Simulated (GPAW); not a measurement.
# Quasiparticle gap of CuI (P4/nmm) in GPAW

Wanted: ground state, empty states, screening and self-energy for CuI (P4/nmm).

Main program and level: GPAW 26.7.0; LDA and many-body steps on it, plane waves.

### Step 1. Set-up

The structure is tetragonal, space group P4/nmm (No. 129). Conventional cell: a = 4.090 Å, b = 4.090 Å, c = 6.551 Å, α = 90.00°, β = 90.00°, γ = 90.00°. Nearest to Cu lie 4 I at 2.65 Å and 4 Cu at 2.89 Å. I has 4 Cu at 2.65 Å nearest. Farther neighbours and most contacts between anions are not listed.

As a file:

```cif
data_structure
_symmetry_space_group_name_H-M 'P 1'
_symmetry_Int_Tables_number 1
_cell_length_a 4.0902
_cell_length_b 4.0902
_cell_length_c 6.5515
_cell_angle_alpha 90.000
_cell_angle_beta 90.000
_cell_angle_gamma 90.000
_cell_volume 109.60
loop_
_atom_site_label
_atom_site_type_symbol
_atom_site_fract_x
_atom_site_fract_y
_atom_site_fract_z
_atom_site_occupancy
Cu1 Cu 0.50000 0.50000 0.00000 1
Cu2 Cu 0.00000 0.00000 0.00000 1
I3 I 0.50000 0.00000 0.25697 1
I4 I 0.00000 0.50000 0.74303 1
```

The cell and positions are those that the Materials Project relaxed with its own functionals (PBE, PBE+U or r2SCAN), kept fixed. This is not the form that CuI usually takes at ambient conditions. Spin-orbit coupling is left out unless a step names it.

### Step 2. Ground state

This step: GPAW 26.7.0; DFT, LDA, plane waves, PAW.

The ground-state density comes first.

run.py

```python
import json
import numpy as np
from gpaw.mpi import world
from ase import Atoms
from gpaw import GPAW, PW, FermiDirac

atoms = Atoms(['Cu', 'Cu', 'I', 'I'],
    cell=[[4.0901961900, 0.0000000000, 0.0000000000],
      [0.0000000000, 4.0901961900, 0.0000000000],
      [0.0000000000, 0.0000000000, 6.5514580400]],
    scaled_positions=[[0.5000000000, 0.5000000000, 0.0000000000],
      [0.0000000000, 0.0000000000, 0.0000000000],
      [0.5000000000, 0.0000000000, 0.2569656400],
      [0.0000000000, 0.5000000000, 0.7430343600]],
    pbc=(True, True, True))
calc = GPAW(mode=PW(600),
    xc='LDA',
    kpts={'size': (6, 6, 4), 'gamma': True},
    occupations=FermiDirac(0.001),
    nbands=-8,
    convergence={'density': 1e-6, 'bands': -3},
    maxiter=100,
    txt='gs.txt')
atoms.calc = calc
res = {'energy': atoms.get_potential_energy()}
kpts = calc.get_ibz_k_points()
res['kpts'] = kpts
res['eigenvalues'] = [calc.get_eigenvalues(kpt=k) for k in range(len(kpts))]
res['n_electrons'] = calc.get_number_of_electrons()
calc.write('gs.gpw')

if world.rank == 0:
    with open('result.json', 'w') as f:
        json.dump(res, f, default=lambda x: x.tolist())
```

Started as:

```sh
> mpirun -n 4 gpaw python run.py
```

Numbers of over 12 decimals in the logs are rounded to 6 here.

What it wrote:

```text
__  _  _
 | _ |_)|_||  |
 |__||  | ||/\| - 26.7.0

Input parameters:
  mode=PW(ecut=600.0),
  convergence={'density': 1e-06, 'bands': -3},
  kpts=MonkhorstPack(size=(6, 6, 4), gamma=True),
  maxiter=100,
  nbands=-8,
  occupations=Occupations(name='fermi-dirac', width=0.001, fixmagmom=False),
  xc=XC(name='LDA')
  [... matrices ...]
Diagonalizing LCAO Hamiltonian
Converting LCAO to pw mode
    .---------.
   /|         |
  / |         |
 *  |         |
 |I |         |
 |  |         |
 |  |         |
 |  |         |
 |  .---------.
 | /  I      /
 |/    Cu   /
 Cu--------*

Atoms  # Å, Bohr magnetons
|   | symbol |        x |        y |        z |    initial magnetic moments |
| 0 |     Cu | 2.045098 | 2.045098 | 0.000000 | ( 0.0000,  0.0000,  0.0000) |
| 1 |     Cu | 0.000000 | 0.000000 | 0.000000 | ( 0.0000,  0.0000,  0.0000) |
| 2 |      I | 2.045098 | 0.000000 | 1.683500 | ( 0.0000,  0.0000,  0.0000) |
| 3 |      I | 0.000000 | 2.045098 | 4.867958 | ( 0.0000,  0.0000,  0.0000) |

Unit cell  # Å
| periodic |        x |        y |        z |  lengths |    angles |
|      yes | 4.090196 | 0.000000 | 0.000000 | 4.090196 | 90.000000 |
|      yes | 0.000000 | 4.090196 | 0.000000 | 4.090196 | 90.000000 |
|      yes | 0.000000 | 0.000000 | 6.551458 | 6.551458 | 90.000000 |

Number of symmetries: 8
Symmetry operations  # r_c * U_cc + t_c -> r_c
|   | kind |            matrix            |
| 0 |  E   |  1, 0, 0,  0, 1, 0,  0, 0, 1 |
| 1 |  σ   |  1, 0, 0,  0,-1, 0,  0, 0, 1 |
| 2 |  C2  |  0, 1, 0,  1, 0, 0,  0, 0,-1 |
| 3 |  S4  |  0, 1, 0, -1, 0, 0,  0, 0,-1 |
| 4 |  S4  |  0,-1, 0,  1, 0, 0,  0, 0,-1 |
| 5 |  C2  |  0,-1, 0, -1, 0, 0,  0, 0,-1 |
| 6 |  σ   | -1, 0, 0,  0, 1, 0,  0, 0, 1 |
| 7 |  C2  | -1, 0, 0,  0,-1, 0,  0, 0, 1 |

BZ-sampling:
  Number of BZ points: 144
  Number of IBZ points: 30

  Monkhorst-Pack size: [6, 6, 4]
  Monkhorst-Pack shift: [0.083333, 0.083333, 0.125]

K-points  # in reciprocal-cell coordinates
|     |                                coordinates |     weight |
|   0 | (  0.00000000,   0.00000000,   0.00000000) | 0.00694444 |
|   1 | (  0.00000000,   0.00000000,   0.25000000) | 0.01388889 |
|   2 | (  0.00000000,   0.00000000,   0.50000000) | 0.00694444 |
|   3 | (  0.16666667,   0.00000000,   0.00000000) | 0.02777778 |
|   4 | (  0.16666667,   0.00000000,   0.25000000) | 0.05555556 |
|   5 | (  0.16666667,   0.00000000,   0.50000000) | 0.02777778 |
|   6 | (  0.16666667,   0.16666667,   0.00000000) | 0.02777778 |
|   7 | (  0.16666667,   0.16666667,   0.25000000) | 0.05555556 |
|   8 | (  0.16666667,   0.16666667,   0.50000000) | 0.02777778 |
|   9 | (  0.33333333,   0.00000000,   0.00000000) | 0.02777778 |
| ... |                                            |            |
|  29 | (  0.50000000,   0.50000000,   0.50000000) | 0.00694444 |

Plane wave coefficients: 3680
Cutoff: 600.0 eV

Spin-components: 1 (collinear spins)
Bands:           26
Projectors:      22
Spin-degeneracy: 2
Datatype:        complex128

  Storage: CPU
  Wave functions: 45_814_080 bytes (11_453_520 per core)
  Projectors: 42_289_920 bytes (10_572_480 per core)
  [... matrices ...]
Parallelization:
  kpt:    4
  domain: 1
  band:   1

Density:
  Valence electrons: 36.0
  Components: 1
  Grid points: [24 24 40]
  Charge: 0.0  # |e|

Potential:
  Grid points: [24 24 40]

species:
  Cu:
    name:    Copper
    Z:       29.0
    valence: 11
    core:    18
    charge:  0.0  # [|e|]
    compensation charges:
      type: gauss
      rc: 0.33  # [Å]
      lmax: 2
    cutoffs:
      filter: 2.06  # [Å]
      core: 2.43  # [Å]
    projectors
    | kind |    occ | energy [eV] | rcut [Å] |
    |   4s |  1.000 |      -4.857 |    1.164 |
    |   4p |  0.000 |      -0.783 |    1.164 |
    |   3d | 10.000 |      -5.324 |    1.058 |
    |    s |        |      22.354 |    1.164 |
    |    p |        |      26.429 |    1.164 |
    |    d |        |      21.887 |    1.058 |

    Using partial waves for Cu as LCAO basis

  I:
    name:    Iodine
    Z:       53.0
    valence: 7
    core:    46
    charge:  0.0  # [|e|]
    compensation charges:
      type: gauss
      rc: 0.37  # [Å]
      lmax: 2
    cutoffs:
      filter: 2.06  # [Å]
      core: 2.90  # [Å]
    projectors
    | kind |    occ | energy [eV] | rcut [Å] |
    |   5s |  2.000 |     -17.626 |    1.164 |
    |   5p |  5.000 |      -7.241 |    1.164 |
    |    s |        |       9.585 |    1.164 |
    |    p |        |      19.970 |    1.164 |
    |    d |        |       0.000 |    1.164 |

    Using partial waves for I as LCAO basis

Reference energy: -476669.164552  # eV

eigensolver:
  PPCG
  Converge bands: -3
  niter=2

density mixing:
  MSR1-Mixer
  Pratt-step length: 0.05
  Maximum mixing coefficient: 0.75
  Old densities: 10
  SVD Regularization: 0.005
  Good broyden scale: 1.0
  Trust region scale: 1.0
  Backstep threshold: 4.0
  History deletion threshold: 6.0
  Fourier metric: weight=20.0, sigma=0.015

occupation numbers:
  Fermi-Dirac:
    width: 0.0010  # eV

poisson solver:
  ecut: 4800.0  # eV

xc functional:
  name: None

Initialization done in: 0.880 s

convergence criteria:
- Maximum integral of absolute [dens]ity change: 1e-06 electrons / valence electron
- Maximum [total energy] change in last 3 cyles: 0.0005 eV / valence electron
- Maximum integral of absolute [eigenst]ate change: 4e-08 eV^2 / valence electron
maximum number of iterations: 100

SCF iterations
|iter     |     time |      energy | eigst |  dens |
|iter:   1|  |  -14.267524 | +0.93 |       |
|iter:   2|  |  -14.051582 | -0.31 | -1.27 |
|iter:   3|  |  -13.686713 | -0.92 | -1.33 |
|iter:   4|  |  -13.651450 | -2.12 | -1.79 |
|iter:   5|  |  -13.641710 | -2.77 | -2.02 |
|iter:   6|  |  -13.641513c| -4.77 | -2.86 |
|iter:   7|  |  -13.641509c| -5.51 | -3.58 |
|iter:   8|  |  -13.641509c| -6.65 | -4.01 |
|iter:   9|  |  -13.641509c| -7.58c| -4.75 |
|iter:  10|  |  -13.641509c| -7.98c| -5.30 |
|iter:  11|  |  -13.641509c| -8.34c| -5.93 |
|iter:  12|  |  -13.641509c| -8.53c| -6.20c|

Converged in 12 steps
SCF loop duration: 9.650 s (0.804 s/step)
Energy contributions relative to reference atoms: (reference = -476669.164552)
  [... matrices ...]
Energy contributions:
  Kinetic:          -1.935619
  Coulomb:           0.210879
  Zero:             -0.045775
  External:          0.000000
  Xc:              -11.870994
  Entropy:          -0.000000
  Spinorbit:         0.000000
  ----------------------------
  Free energy:     -13.641509
  Extrapolated:    -13.641509

dipole moment: (-28.863801, -28.863801, -28.012863)  # |e|*Ang

Fermi level: 5.392
Eigenvalues  # (at kpt = [0.000, 0.000, 0.000])
| band index |      eig [eV] | occ [0-2] |
|          0 |        -9.851 |     2.000 |
|        ... |               |           |
|         10 |         2.209 |     2.000 |
|         11 |         2.579 |     2.000 |
|         12 |         2.720 |     2.000 |
|         13 |         2.720 |     2.000 |
|         14 |         2.906 |     2.000 |
|         15 |         3.309 |     2.000 |
|         16 |         4.101 |     2.000 |
|         17 |         4.101 |     2.000 |
|         18 |         5.512 |     0.000 |
|         19 |         7.092 |     0.000 |
|         20 |         7.379 |     0.000 |
|         21 |         9.080 |     0.000 |
|         22 |         9.080 |     0.000 |
|         23 |         9.162 |     0.000 |
|         24 |        12.535 |     0.000 |
|         25 |        13.201 |     0.000 |

Gap: 1.411 eV
Transition (v -> c):
  (s=0, k=0, n=17, [0.00, 0.00, 0.00]) -> (s=0, k=0, n=18, [0.00, 0.00, 0.00])
No difference between direct/indirect transitions
# Writing to gs.gpw (mode='')
  [... matrices ...]
```

The job ended after 12 s (4 MPI ranks of Arm Neoverse V2, shared host; peak memory 0.8 GiB).

This step gave:

| Quantity | Value |
| --- | --- |
| total energy | -13.64 eV |
| gap | 1.411 eV |
| k of the valence top | 0, 0, 0 |
| k of the conduction bottom | 0, 0, 0 |
| least direct gap | 1.411 eV |

The gap is direct, at Γ.

### Step 3. Empty states on the mesh, 4×4×2 mesh, 258 bands

The sums over transitions need many empty states on a uniform mesh; this step solves for them.

run.py

```python
import json
import numpy as np
from gpaw.mpi import world
from gpaw import GPAW

calc = GPAW('gs.gpw').fixed_density(kpts={'size': (4, 4, 2), 'gamma': True},
    nbands=301,
    convergence={'bands': 258},
    txt='nscf.txt')
calc.write('full.gpw', mode='all')
res = {}
kpts = calc.get_ibz_k_points()
res['kpts'] = kpts
res['eigenvalues'] = [calc.get_eigenvalues(kpt=k) for k in range(len(kpts))]
res['n_electrons'] = calc.get_number_of_electrons()

if world.rank == 0:
    with open('result.json', 'w') as f:
        json.dump(res, f, default=lambda x: x.tolist())
```

Started as:

```sh
> mpirun -n 4 gpaw python run.py
```

What it wrote:

```text
Diagonalizing LCAO Hamiltonian
Converting LCAO to pw mode
convergence criteria:
- Maximum integral of absolute [eigenst]ate change: 4e-08 eV^2 / valence electron
maximum number of iterations: 100

SCF iterations
|iter     |     time |      energy | eigst |  dens |
|iter:   1|  |             | +4.59 |       |
|iter:   2|  |             | +3.36 |       |
|iter:   3|  |             | +2.28 |       |
[...]
|iter:  17|  |             | -6.97 |       |
|iter:  18|  |             | -7.23 |       |
|iter:  19|  |             | -7.58c|       |
SCF steps: 19
  __  _  _
 | _ |_)|_||  |
 |__||  | ||/\| - 26.7.0

Input parameters:
  mode=PW(ecut=600.0),
  convergence={'bands': 258},
  gpts=array([24, 24, 40]),
  kpts=MonkhorstPack(size=(4, 4, 2), gamma=True),
  maxiter=100,
  nbands=301,
  occupations=Occupations(name='fermi-dirac', width=0.001, fixmagmom=False),
  parallel={},
  xc=XC(name='LDA')
# Writing to full.gpw (mode='all')
  [... matrices ...]

timing:  # [seconds]
  Total: 0.075  # ━━━━━━━━━━━━━━━━━━━━━━━━━━━━━━━━━━━━━━━━━━━━━━━━━━━━━━━━━━━
```

Run time: 2.2 min. Hardware: 4 MPI ranks; peak memory 1.2 GiB; 8.9 min of CPU time.

Numbers from this step:

| Property | Result |
| --- | --- |
| gap | 1.411 eV |
| k of the valence top | 0, 0, 0 |
| k of the conduction bottom | 0, 0, 0 |
| least direct gap | 1.411 eV |
| k points computed | 12 |
| lowest point of the top converged band, above the valence top | 89.8778 eV |

On this mesh the gap is 1.411 eV.

### Step 4. Screening and self-energy, 4×4×2 mesh, 115 bands, screening to 60 eV

G0W0 replaces the xc potential by the self-energy, built once from these orbitals. Only a window of levels is corrected, while the sums run over the empty bands that the input names.

This step: G0W0 on LDA, plane waves, PAW.

run.py

```python
import json
import numpy as np
from gpaw.mpi import world
from gpaw.response.g0w0 import G0W0

gw = G0W0('full.gpw',
    filename='gw',
    kpts=[0],
    bands=(16, 20),
    ecut=60,
    nbands=115,
    integrate_gamma='WS',
    ppa=True)
gw.calculate()
res = {mode: {k: v for k, v in r.items() if k != 'sigma_eskwn'}
       for mode, r in gw.all_results.items()}

if world.rank == 0:
    with open('result.json', 'w') as f:
        json.dump(res, f, default=lambda x: x.tolist())
```

Started as:

```sh
> mpirun -n 4 gpaw python run.py
```

What it wrote:

```text
Using integrator: PointIntegrator
FrequencyGridDescriptor(from 0.000+0.000j to 0.000+27.211j eV, 2 points)
Nonperiodic BCs:  [False False False]
Using integrator: PointIntegrator
FrequencyGridDescriptor(from 0.000+0.000j to 0.000+27.211j eV, 2 points)
Nonperiodic BCs:  [False False False]
  ___  _ _ _
 |   || | | |
 | | || | | |
 |__ ||_____|
 |___|

BZ k-points: Symmetries present (total): 8

  [... matrices ...]
32 k-points: 4 x 4 x 2 Monkhorst-Pack grid + [1/8,1/8,1/4]
12 k-points in the irreducible part of the Brillouin zone
       k-points in crystal coordinates                weights
   0:     0.00000000    0.00000000    0.00000000          1/32
   1:     0.00000000    0.00000000    0.50000000          1/32
   2:     0.25000000    0.00000000    0.00000000          4/32
   3:     0.25000000    0.00000000    0.50000000          4/32
   4:     0.25000000    0.25000000    0.00000000          4/32
   5:     0.25000000    0.25000000    0.50000000          4/32
   6:     0.50000000    0.00000000    0.00000000          2/32
   7:     0.50000000    0.00000000    0.50000000          2/32
   8:     0.50000000    0.25000000    0.00000000          4/32
   9:     0.50000000    0.25000000    0.50000000          4/32
          ...
  11:     0.50000000    0.50000000    0.50000000          1/32

Distributing spins, k-points and bands (1 x 1 x 4) over 4 processes
Number of blocks: 1

Quasi particle states:
k-points (IBZ indices): [0]
Band range: (16, 20)
  [... matrices ...]
Computational parameters:
Plane wave cut-off: 60 eV
Number of bands: 115
Coulomb cutoff: None
Broadening: 0.1 eV

fxc modes: GW
Kernel: RPA
Using Godby-Needs plasmon-pole approximation:
  Fitting energy: i*E0, E0 = 1.000 Hartree
Summing all q:

Calculating screened Coulomb potential
No Coulomb truncation
FrequencyGridDescriptor(from 0.000+0.000j to 0.000+27.211j eV, 2 points)
Removing empty qpoint cache files...

Calculating chi0 body with:
    Ground state adapter containing:
    Number of spins: 1
    Number of kpoints: 32
    Number of irreducible kpoints: 12
    Number of completely occupied states: 18
    Number of partially occupied states: 18
    Occupied states memory: 6.328125 M / cpu

    Linear response parametrization:
    q_c: [0.0, 0.0, 0.0]
    Number of frequency points: 2
    Planewave cutoff: 60.0
    Number of bands: 115
    Number of planewaves: 125
    Broadening (eta): 1e-06
    comm.size: 4
    kncomm.size: 4
    blockcomm.size: 1

    Memory estimate of potentially large arrays:
        chi0_wGG: 0.476837 M / cpu
Integrating chi0 body.

Symmetries of q_c:
    Direct symmetries (Uq -> q): 8
    Indirect symmetries (TUq -> q): 8
In total 16 allowed symmetries.

  [... matrices ...]
12 groups of equivalent kpoints. 62.5% reduction.

Integral kind: response function
Integrating chi0 head and wings.

Symmetries of q_c:
    Direct symmetries (Uq -> q): 8
    Indirect symmetries (TUq -> q): 8
In total 16 allowed symmetries.

  [... matrices ...]
12 groups of equivalent kpoints. 62.5% reduction.

Integral kind: response function wings

Calculating chi0 body with:
    Ground state adapter containing:
    Number of spins: 1
    Number of kpoints: 32
    Number of irreducible kpoints: 12
    Number of completely occupied states: 18
    Number of partially occupied states: 18
    Occupied states memory: 6.328125 M / cpu

    Linear response parametrization:
[... the further q-points ...]

Results:
f:      Occupation numbers
eps:     KS-eigenvalues [eV]
vxc:     KS vxc [eV]
exx:     Exact exchange [eV]
sigma:   Self-energies [eV]
dsigma:  Self-energy derivatives
Z:       Renormalization factors
qp:      QP-energies [eV]

k-point 0 (0): (0.000, 0.000, 0.000)                GW
band       f     eps     vxc     exx   sigma  dsigma       Z      qp
                                                                   GW
  16   1.000   4.101 -27.585 -32.602   4.452  -0.313   0.762   3.670
  17   1.000   4.101 -27.585 -32.602   4.452  -0.313   0.762   3.670
  18   0.000   5.512 -12.605  -8.031  -3.322  -0.221   0.819   6.536
  19   0.000   7.092 -16.229 -11.748  -3.206  -0.249   0.801   8.113
```

Wall time 39 s (4 MPI ranks); peak memory 1.3 GiB; 2.6 min of CPU time.

Numbers from this step:

| Item | Value |
| --- | --- |
| G0W0 gap on the points computed | 2.867 eV |
| least direct G0W0 gap on the computed points | 2.867 eV |
| Z at the valence top | 0.7618 |
| Z at the conduction bottom | 0.8188 |
| starting gap on the mesh | 1.411 eV |
| k of the valence top | 0, 0, 0 |
| k of the conduction bottom | 0, 0, 0 |

The gap on the mesh goes from 1.41 eV to 2.87 eV, a correction of +1.46 eV.

Limits: finite bands, cutoff and mesh; d shell near the gap, gap tends to lie low; no spin-orbit coupling; coarse k mesh. v1 is the top filled band, c1 the lowest empty one. The levels before and after the correction (eV, zero at the valence-band top of each column):

```csv
,conduction bottom,valence top
Kohn-Sham,1.41,0.00
G0W0,2.87,0.00
```

```csv
,level,energy (eV)
Kohn-Sham,Γ v2-v1,0.000
Kohn-Sham,Γ c1,1.411
Kohn-Sham,Γ c2,2.992
G0W0,Γ v2-v1,0.000
G0W0,Γ c1,2.867
G0W0,Γ c2,4.443
```

### Step 5. Where the time went

Times are wall times on 4 MPI ranks of Arm Neoverse V2, shared host, good to a factor of about two.

```csv
step,time,share,memory (GiB)
ground state,12 s,6 %,0.8
empty states on the mesh,2.2 min,72 %,1.2
screening and self-energy,39 s,21 %,1.3
```

### Step 6. Summary of results

- LDA gap: 1.41 eV, direct
- G0W0 gap on the mesh: 2.87 eV
- GW settings: 4×4×2 mesh, 115 bands, screening to 60 eV, Godby-Needs plasmon pole
- known limits: not at the basis limit; d shell near the gap, gap tends to lie low; no spin-orbit coupling; coarse k mesh

What this shows: G0W0 moves the gap on the mesh from 1.41 eV to 2.87 eV (+1.46 eV), with Z of 0.76 and 0.82 at the edges. Only 1 of the mesh's irreducible points was corrected, so a valley elsewhere could overtake. The dearest step here is «empty states on the mesh». Bands and cutoff are finite, so the gap is not at the basis limit. The miss can reach some tenths of an eV and take either sign; the mesh is an error of its own. These stock PAW sets were not made for GW; the filled d or f shell of I lies in the frozen core, which bears on start and correction. In the G0W0 run levels were corrected at 1 k point alone, so a gap called «on the mesh» is the least over those, and an edge elsewhere would be missed. The 4×4×2 mesh is coarse for this cell, which bears on the long-range parts of exchange and screening. A d shell, filled or nearly so, lies near the gap. One-shot GW converges very slowly in bands there, not always from below, and on a semilocal start the gap tends to come out low; starts rich in exact exchange can overshoot instead. The many-body steps are scalar-relativistic: spin-orbit coupling is not in them.

[Paths, hosts, dates, memory and timing lines, banners, echoed tables and standing remarks are left out of the program output.]

[Logs are printed without paths, hosts, clocks, repeated set-up lines and the standing remarks that a program may print on its own settings, such as how far it seeks lower states.]

[Runs of the session that timed out or met a known fault of the program may be left out.]

[Hosts, paths, dates, database ids (printed as entryN), source tags and the programs' standing remarks are cut or masked in the printed files.]
